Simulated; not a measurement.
# In2O3 (R-3c): Li_i (void), q = 0, part 2 of 2

Aim: the structure, spin and electronic states of Li_i (void) in In2O3 (R-3c) with charge 0. The model is a cell of 80 host atoms with 1 Li put in.

Plane-wave PAW DFT, r2SCAN; relaxation and single points of a defect supercell.

So far: Starting point; Geometry, r2SCAN.

### Step 2. Geometry, r2SCAN (continued)

Level of this step: plane-wave PAW DFT, r2SCAN; relaxation of all atoms of a defect supercell; PAW set soft_1.

Step by step:

```csv
step,energy less that of the first step (eV),largest force component (eV/Å)
1,0.0000,5.6153
2,-2.4584,1.2811
3,-2.8568,0.5112
4,-2.9413,0.0743
5,-2.9463,0.0469
6,-2.9467,0.0097
```

The atoms that moved most (Å, from the sites as typed, ahead of the random displacement, the mean shift of all atoms taken out):

```csv
atom,dx,dy,dz,length
In3,0.002,-0.001,-0.317,0.317
In1,0.002,-0.001,0.317,0.317
Li81,-0.238,0.112,0.000,0.263
In4,0.003,-0.001,-0.174,0.174
In2,0.003,-0.001,0.174,0.174
O45,0.064,-0.006,0.130,0.145
O29,0.029,-0.057,-0.130,0.145
O20,0.037,0.050,-0.130,0.144
```

The largest force component ends at 0.0097 eV/Å, within the tolerance of 0.02 eV/Å. The energy fell by 2.95 eV, counted from the randomly displaced start.

Neighbours of Li81 at the end:

```csv
atom,distance (Å)
O8,2.164
O7,2.167
O6,2.170
O10,2.174
O9,2.179
O5,2.180
In1,2.398
In3,2.398
```

### Step 3. Levels and charges at this geometry

Defect states can disperse in a cell of this size, so the energy is taken again at a 2×2×2 shifted mesh, on the relaxed structure. This run also reports how far each state near the gap is spread, and the spin density at the nuclei.

The sampling is now a 2×2×2 shifted mesh.

q0_M1.point/input.yaml

```yaml
crystal:
  checkpoint: "../q0_M1.relax.run"
  host: checkpoint
basis:
  ecutwfc: 500
  xc_grid: 2
hamiltonian:
  xc: r2scan
  pseudopotentials: { kind: paw, paw: { folder: soft_1 } }
kpoints:
  mp_grid: { grid: [2, 2, 2], shift: [0.5, 0.5, 0.5] }
magnetization:
  spin_polarized: true
  initial_magnetization: 1
  spin_locking: { lock_magnetization: hard }
scf:
  occupations: { method: fermi_dirac, width: 0.01 }
  max_iter: 80
output:
  forces: true
  eigenvalues: true
  charged_corrections:
    epsilon: [5.22, 5.22, 4.98]
    static_epsilon: [12.14, 12.14, 15.15]
    defect_position: [0.266581, 0.22134, 0.262079]
  eigenstates: { localisation: true }
  populations: true
  efg: {}
  band_densities: [{ bands: [v1, v1] }, { bands: [c1, c1] }]
  write_density: true
  write_potential: true
  volumetric_format: npy
  elf: true
checkpoint:
  read: "../q0_M1.relax.run"
  write: "../q0_M1.point.run"
  compress: false
  write_wavefunctions: false
  write_every: 100000
```

On the command line:

```console
> dft run input.yaml --threads 4 --pin off --max-ram 15073MiB --backend cpu --events-out ev --progress --plain --runs-dir out
```

Numbers of over 12 decimals in the logs are rounded to 6 here.

What it wrote:

```text
[...]
crystal.checkpoint: the structure is that of <dir>, a `relax` run, at its step 6: its result, under r2scan at a charge of 0 e; 81 atoms read, 0 with a starting moment; crystal.structure_sha256 for this input is
In: output.efg is read without spin–orbit coupling, which moves field gradients at and beside such atoms by some per cent and up to a factor of two; PAW files take it under magnetization.noncollinear and magnetization.spin_orbit
[...]
Crystal: 81 atoms, lattice volume = 1020.616 Å³
Basis set: ecut = 500 eV, 25859 PW (Γ), exchange–correlation on 180×180×180 points (8 copies of the dense FFT grid, shifted against one another)
Bands: 435, of which v1, the nominal top of the filled ones, is band 354 counted from 1 (353 counted from 0)
Symmetry: 1 space group operations
[...]
k-points: 4 of 8 (time reversal used)
[...]
Stability of the state it starts from, as read at its close in the collinear treatment: not read, because the mixer in use, unlike msr1, does not test its closes by its own steps (another_mixer); its run was given moments
Starting moments: Σ|m| = 1 μB on 81 of 81 sites; this step starts from the density that it was given
[...]
SCF iter   8: F=-207099.018959 eV  HF=-207099.018959 eV  |F-HF|=1.27e-8  |Δ(HF+E_count)|=   1.53e-7  Δρ=6.53e-7 (↑6.53e-7 ↓5.38e-7)  dr2=1.17e-8  dr2_τ=1.40e-10  dr2_m=3.58e-10  M=1.000 μB ∫|m|=1.055 μB  ethr=1.41e-11  ⟨swp⟩=7.0  Hψ=17837  notcnv=0
SCF 1 converged in 8 iterations: F = -207099.018959 eV  dr2 = 1.17e-8
[...]
this state was not tested for a lower state beside it, because the mixer in use, unlike msr1, does not test its closes by its own steps (another_mixer; see scf.mixing.algorithm and scf.lower_state_search)
SCF converged after 8 iterations
Magnetization: 1.0000 μB (354.0000 up, 353.0000 down)
Absolute magnetization: 1.0294 μB (∫|ρ↑−ρ↓|, with the PAW one-centre terms)
[...]
Per-site moments (μB) at R_I (Å): [(0.00352858, 0.889019), (0.00387596, 0.867073), (0.00352879, 0.889026), [... 78 left out ...]
Free energy (F): -207099.018959 eV
[...]
Internal energy: -207099.018959 eV  (E = F + TS)
E sigma→0 (E₀):  -207099.018959 eV
Fermi energy:    11.273999 (↑ 12.047246, ↓ 9.664828) eV
[...]
--- Forces (eV/Å), atoms counted from 1 ---
  atom   1  In     0.00030066     0.00072004     0.01234291
  atom   2  In     0.00018177     0.00039594     0.00527853
  atom   3  In     0.00050840    -0.00021939    -0.01094260
  [... 1 atom left out ...]
  atom   5  O     -0.00238670    -0.01295408    -0.00056249
  atom   6  O     -0.00961441     0.01021661    -0.00095325
  atom   7  O      0.01348590     0.00435502    -0.00088397
  atom   8  O      0.00428165     0.01365609     0.00107702
  atom   9  O     -0.01274523    -0.00495673    -0.00038942
  atom  10  O      0.01022404    -0.00918874     0.00127867
  [... 11 atoms left out ...]
  atom  22  In     0.00579861    -0.00302542    -0.00005457
  [... 58 atoms left out ...]
  atom  81  Li    -0.00137212     0.00031760    -0.00093247
  max |Σ_I F_I| component: 2.82e-4 eV/Å
--- PAW observables at the nuclei: V_zz in 10²¹ V/m², potentials from the cell's mean, atoms counted from 1 ---
  atom   1  In V_zz =    -1.390685   η = 0.0279   by run symmetry: allowed
            electrostatic potential = -7942.484633 V   contact ρ = 1198061.674491 e/Å³   contact ρ_s (e/Å³): all electrons +2.275053, valence +2.210851
  [... 2 lines on atoms farther from the defect left out ...]
  atom   3  In V_zz =    -1.391418   η = 0.0243   by run symmetry: allowed
[...]
atom   5  O  V_zz =    -3.912094   η = 0.9106   by run symmetry: allowed
[...]
atom   6  O  V_zz =    -3.912209   η = 0.9134   by run symmetry: allowed
[...]
atom   7  O  V_zz =    -3.907933   η = 0.9130   by run symmetry: allowed
[...]
atom   8  O  V_zz =    -3.910438   η = 0.9138   by run symmetry: allowed
[...]
atom   9  O  V_zz =    -3.913412   η = 0.9112   by run symmetry: allowed
[...]
atom  10  O  V_zz =    -3.908807   η = 0.9117   by run symmetry: allowed
[...]
atom  22  In V_zz =    +6.132822   η = 0.1522   by run symmetry: allowed
[...]
atom  81  Li V_zz =    +0.377217   η = 0.0011   by run symmetry: allowed
[...]
--- Band table (eV; the first three rows and the last of 8) ---
[...]
[... further k-points left out ...]
--- Löwdin populations: 81 sites ---
  site symbol       q [e]    m [muB]
     0     In     11.8369     0.0139
     1     In     11.7521     0.0189
     2     In     11.8369     0.0139
  [... 1 atom left out ...]
     4      O      6.8195     0.0094
     5      O      6.8202     0.0094
     6      O      6.8205     0.0094
     7      O      6.8207     0.0094
     8      O      6.8196     0.0094
     9      O      6.8200     0.0094
  [... 11 atoms left out ...]
    21     In     11.7649     0.0172
  [... 58 atoms left out ...]
    80     Li      2.1404     0.0103
  spilling = 0.003735 (of n_electrons = 707.000000)
--- Band densities, each state counted as filled ---
  window                                       electrons  max residual (eV)  cut levels
  bands: [v1, v1]                    1.000000 + 1.000000             1.5e-4           0
  bands: [c1, c1]                    1.000000 + 1.000000             1.6e-4           0
```

Wall time 9.6 min (4 threads of Arm Neoverse V1, shared host); peak memory 11 GiB.

In the SCF lines HF is the Harris–Foulkes energy and dr2 the Hartree energy of the density residual, in eV; the loop may stop once dr2 is under the threshold and the program's other checks hold. Hψ counts applications of the Hamiltonian.

Under r2SCAN at a 2×2×2 shifted mesh the largest force component on this structure is 0.02 eV/Å.

States next to the filling edge at the first k-point, on the run's own zero (eigenstates.tsv). The participation number counts the atoms that a state is spread over, of 81; bands count from 0.

```csv
spin,band,energy (eV),occupation,participation,largest share on,share
down,347,8.454,1.00,42.8,O17,0.04
down,348,8.481,1.00,42.2,O35,0.05
down,349,8.481,1.00,42.2,O59,0.05
down,350,8.502,1.00,45.3,O78,0.04
down,351,8.520,1.00,38.3,O15,0.05
down,352,8.520,1.00,38.3,O30,0.05
down,353,10.787,0.00,80.1,In2,0.01
down,354,12.603,0.00,80.0,In2,0.01
down,355,13.892,0.00,59.0,In4,0.04
down,356,13.901,0.00,66.8,In42,0.03
down,357,13.901,0.00,66.8,In24,0.03
up,348,8.463,1.00,42.4,O35,0.05
up,349,8.463,1.00,42.4,O59,0.05
up,350,8.484,1.00,45.0,O78,0.04
up,351,8.502,1.00,38.5,O15,0.05
up,352,8.502,1.00,38.5,O30,0.05
up,353,10.751,1.00,80.1,In2,0.01
up,354,12.569,0.00,80.0,In2,0.01
up,355,13.855,0.00,58.8,In4,0.04
up,356,13.866,0.00,67.0,In42,0.03
up,357,13.866,0.00,67.0,In24,0.03
up,358,14.054,0.00,63.8,In72,0.04
```

Valence electrons by atom (Löwdin), nearest atoms first, with the excess over far atoms of the same element, which can also hold differences between inequivalent host sites (the log counts sites from 0):

```csv
atom,distance from the centre (Å),electrons,excess
Li81,0.26,2.140,-
O8,1.99,6.821,0.036
O7,1.99,6.821,0.036
O10,2.19,6.820,0.035
O6,2.19,6.820,0.035
O9,2.37,6.820,0.035
O5,2.37,6.820,0.034
In1,2.41,11.837,0.084
```

The atoms' spheres hold 0.52 of the 1 μB, none over 0.01 μB.

Isotropic hyperfine couplings from the contact spin densities (Fermi contact term with core polarisation, no dipolar part), the largest:

```csv
atom,isotope,distance from the centre (Å),contact spin density (e/Å³),A (MHz)
In4,115In,5.39,2.81,409.7
In2,115In,5.38,2.80,409.5
In72,115In,6.22,2.70,394.6
In74,115In,6.11,2.70,394.4
In44,115In,3.05,2.62,382.1
In22,115In,2.93,2.62,382.1
In12,115In,3.31,2.62,382.0
In14,115In,3.09,2.62,381.9
In24,115In,3.45,2.61,381.8
In42,115In,3.35,2.61,381.7
```

Spin density in the ac plane at fractional y = 0.221, through the centre, with atoms of O and In and Li within 0.45 Å of it.

Ten even steps from '0' (-0.06 × 1e-2 e/Å³) to '9' (1.78 × 1e-2 e/Å³), each cell a mean:
```
000023100000121000000220000002310
000000000111000000000000001100000
000000000111100000000000001111000
000000000011110000000000001111000
000000000000000000000000001100000
001111100000000000111111000000000
001101110000000000111011100000000
001100011000000000010001110000000
000100001000000000001000100000000
000001111002100000000011100110000
000000011015840000000000100275100
000022000001682000001210000049510
000012100000011000000110000002210
000000000011000000000000001100000
000000000011110000000000001111000
000000000001000000000000001111100
000000000000000000000000000000000
000000000000000000111110000000000
001111100000000000111011100000000
001000110000000000010001110000000
000100010000000000001000100000000
000000110011000000000011100000000
000000010016620000000000100374000
000131000003971000002210000169400
```
Columns run along a (11.6 Å), rows up along c (11.6 Å). Atoms in or near the plane, at fractional coordinates: O at (0.36, 0.04), In at (0.18, 0.68), O at (0.37, 0.53), O at (0.13, 0.97), In at (0.68, 0.18), O at (0.87, 0.02), In at (0.68, 0.68), O at (0.88, 0.52), Li at (0.25, 0.25).

Electrostatic potential energy in the ac plane at fractional y = 0.221, through the centre, with atoms of O and In and Li within 0.45 Å of it. With pseudopotentials it is smooth inside the atoms' cores, unlike the true potential.

Ten even steps from '0' (-26 eV) to '9' (15 eV), each cell a mean:
```
999720489888657999996338998863269
999986688877899999999989987788899
999999999754579999999999986557899
999999999875458999999999997545789
999999999987667899989999999866789
987667899999888899866689999998889
985212479999999999741126899999999
986200037999999999851001589999999
998510015899999999974000269999999
999873225763589999998632368668999
999988777850017999986787788201599
889733799984002888883148999600069
999841389888756899997327999973269
999997689877889999999989987788999
999999999876678999999999987557899
999999888887667899999999998645789
999998744688878899999999999876789
988788740158988998866789999998888
875335775358999998731136899999999
984100368888999999840001689999999
997300047899999999973000379999999
999741137843699999998532368679999
999877667830028989986787787101699
898414888972005888872159998400179
```
Columns run along a (11.6 Å; values clipped at the 3rd and 97th percentile), rows up along c (11.6 Å). Atoms in or near the plane, at fractional coordinates: O at (0.36, 0.04), In at (0.18, 0.68), O at (0.37, 0.53), O at (0.13, 0.97), In at (0.68, 0.18), O at (0.87, 0.02), In at (0.68, 0.68), O at (0.88, 0.52), Li at (0.25, 0.25).

Valence density in the ac plane at fractional y = 0.221, through the centre, with atoms of O and In and Li within 0.45 Å of it. It is the smooth field of the valence electrons, not physical close to the nuclei.

Ten steps, logarithmic in the rise over the least value, from '0' (0.0 e/Å³) to '9' (7.1 e/Å³), each cell a mean:
```
223688642224665421246775322367763
111356643233333211113454322334442
000012332234431100000122223443221
000000011134442110000000012444321
111110000013443211111100001234432
223332100001344422234321000123443
324677520000123432357764100012344
223689862110012222247997421001223
112479974333211111125898633321111
112335664467752111233466545665311
123454333468985322356543335798642
224577532247997522357864223699863
222478753224566431235775322357764
111245653223333221112454322333443
100012332223332110000122223443221
000000111123433110000000012344321
111111156312444311111100001234432
222322158842345432234321000124443
234554225641234432357763100013443
224788532211112332258997411001233
123689853343211111236898633221111
122357754567642111233566545654211
124554433479985222356543335898632
234677532358996422357764224799853
```
Columns run along a (11.6 Å), rows up along c (11.6 Å). Atoms in or near the plane, at fractional coordinates: O at (0.36, 0.04), In at (0.18, 0.68), O at (0.37, 0.53), O at (0.13, 0.97), In at (0.68, 0.18), O at (0.87, 0.02), In at (0.68, 0.68), O at (0.88, 0.52), Li at (0.25, 0.25).

From the caveats of place-levels on the r2SCAN run of this state at a 2×2×2 shifted mesh, each cut to its opening words:

- charge 0 (1 μB): a band-filling correction moves a carrier to the host's band edge, which changes its energy by -1.031 eV
- charge 0 (1 μB): its moments are held at its close (magnetization.spin_locking), by a field of 0.487 eV a Bohr magneton, and its energy and levels are of the state that this [...]
- charge 0 (1 μB): flagged: stability check not made

### Step 4. What came out

| Quantity | Value |
| --- | --- |
| charge | 0 |
| total moment | 1.00 μB, locked in the input |
| energy gained in the first finished relaxation of this state as set up | 2.95 eV, from the start as set up |
| largest displacement from the places given at the start | 0.32 Å |
| neighbours of Li81 | O 2.16, O 2.17, O 2.17, O 2.17, O 2.18, O 2.18 Å |
| states at the filling edge | highest filled above lowest empty |

What this shows: At charge 0 the cell relaxes by 2.95 eV from its start (a figure that depends in part on that start) in its first finished relaxation; after the last one (r2SCAN) atoms stand up to 0.32 Å from the places given at the start. place-levels (r2SCAN) holds charge 0 at 1 μB, and puts (+1/0) at 1.82 eV (with band filling) above the valence top, with a gap of 1.80 eV. The energy fell by 2.947 eV from the randomly displaced start; against the sites as typed, In3 ends farthest off, by 0.32 Å, once the mean shift is taken out. Under r2SCAN at a 2×2×2 shifted mesh, the highest filled level lies above the lowest empty one, over k-points or spin channels, under a smearing of 0.01 eV. Under r2SCAN at a 2×2×2 shifted mesh, the place-levels run that reads this state adds a band-filling term of -1.03 eV, which it does where it finds carriers beyond a band edge of the host. Under r2SCAN the spin or a carrier reads as spread out; as far as it is, those hyperfine couplings shrink as the cell grows and aren't those of a centre alone. Limits: r2SCAN makes the gap too small and tends to spread out bound carriers; spin–orbit coupling, which can matter with heavy atoms, is left out.

[Logs are printed without paths, hosts, clocks, repeated set-up lines and the standing remarks that a program may print on its own settings, such as how far it seeks lower states.]

[Hosts, paths, dates, database ids (printed as entryN), source tags and the programs' standing remarks are cut or masked in the printed files.]

[A defect's name tells the site on which it was built; relaxed atoms can leave that site.]

[For some hosts the program warned that the k-mesh of the response run may be too coarse for force constants and the static dielectric constant; such warnings are not shown here.]
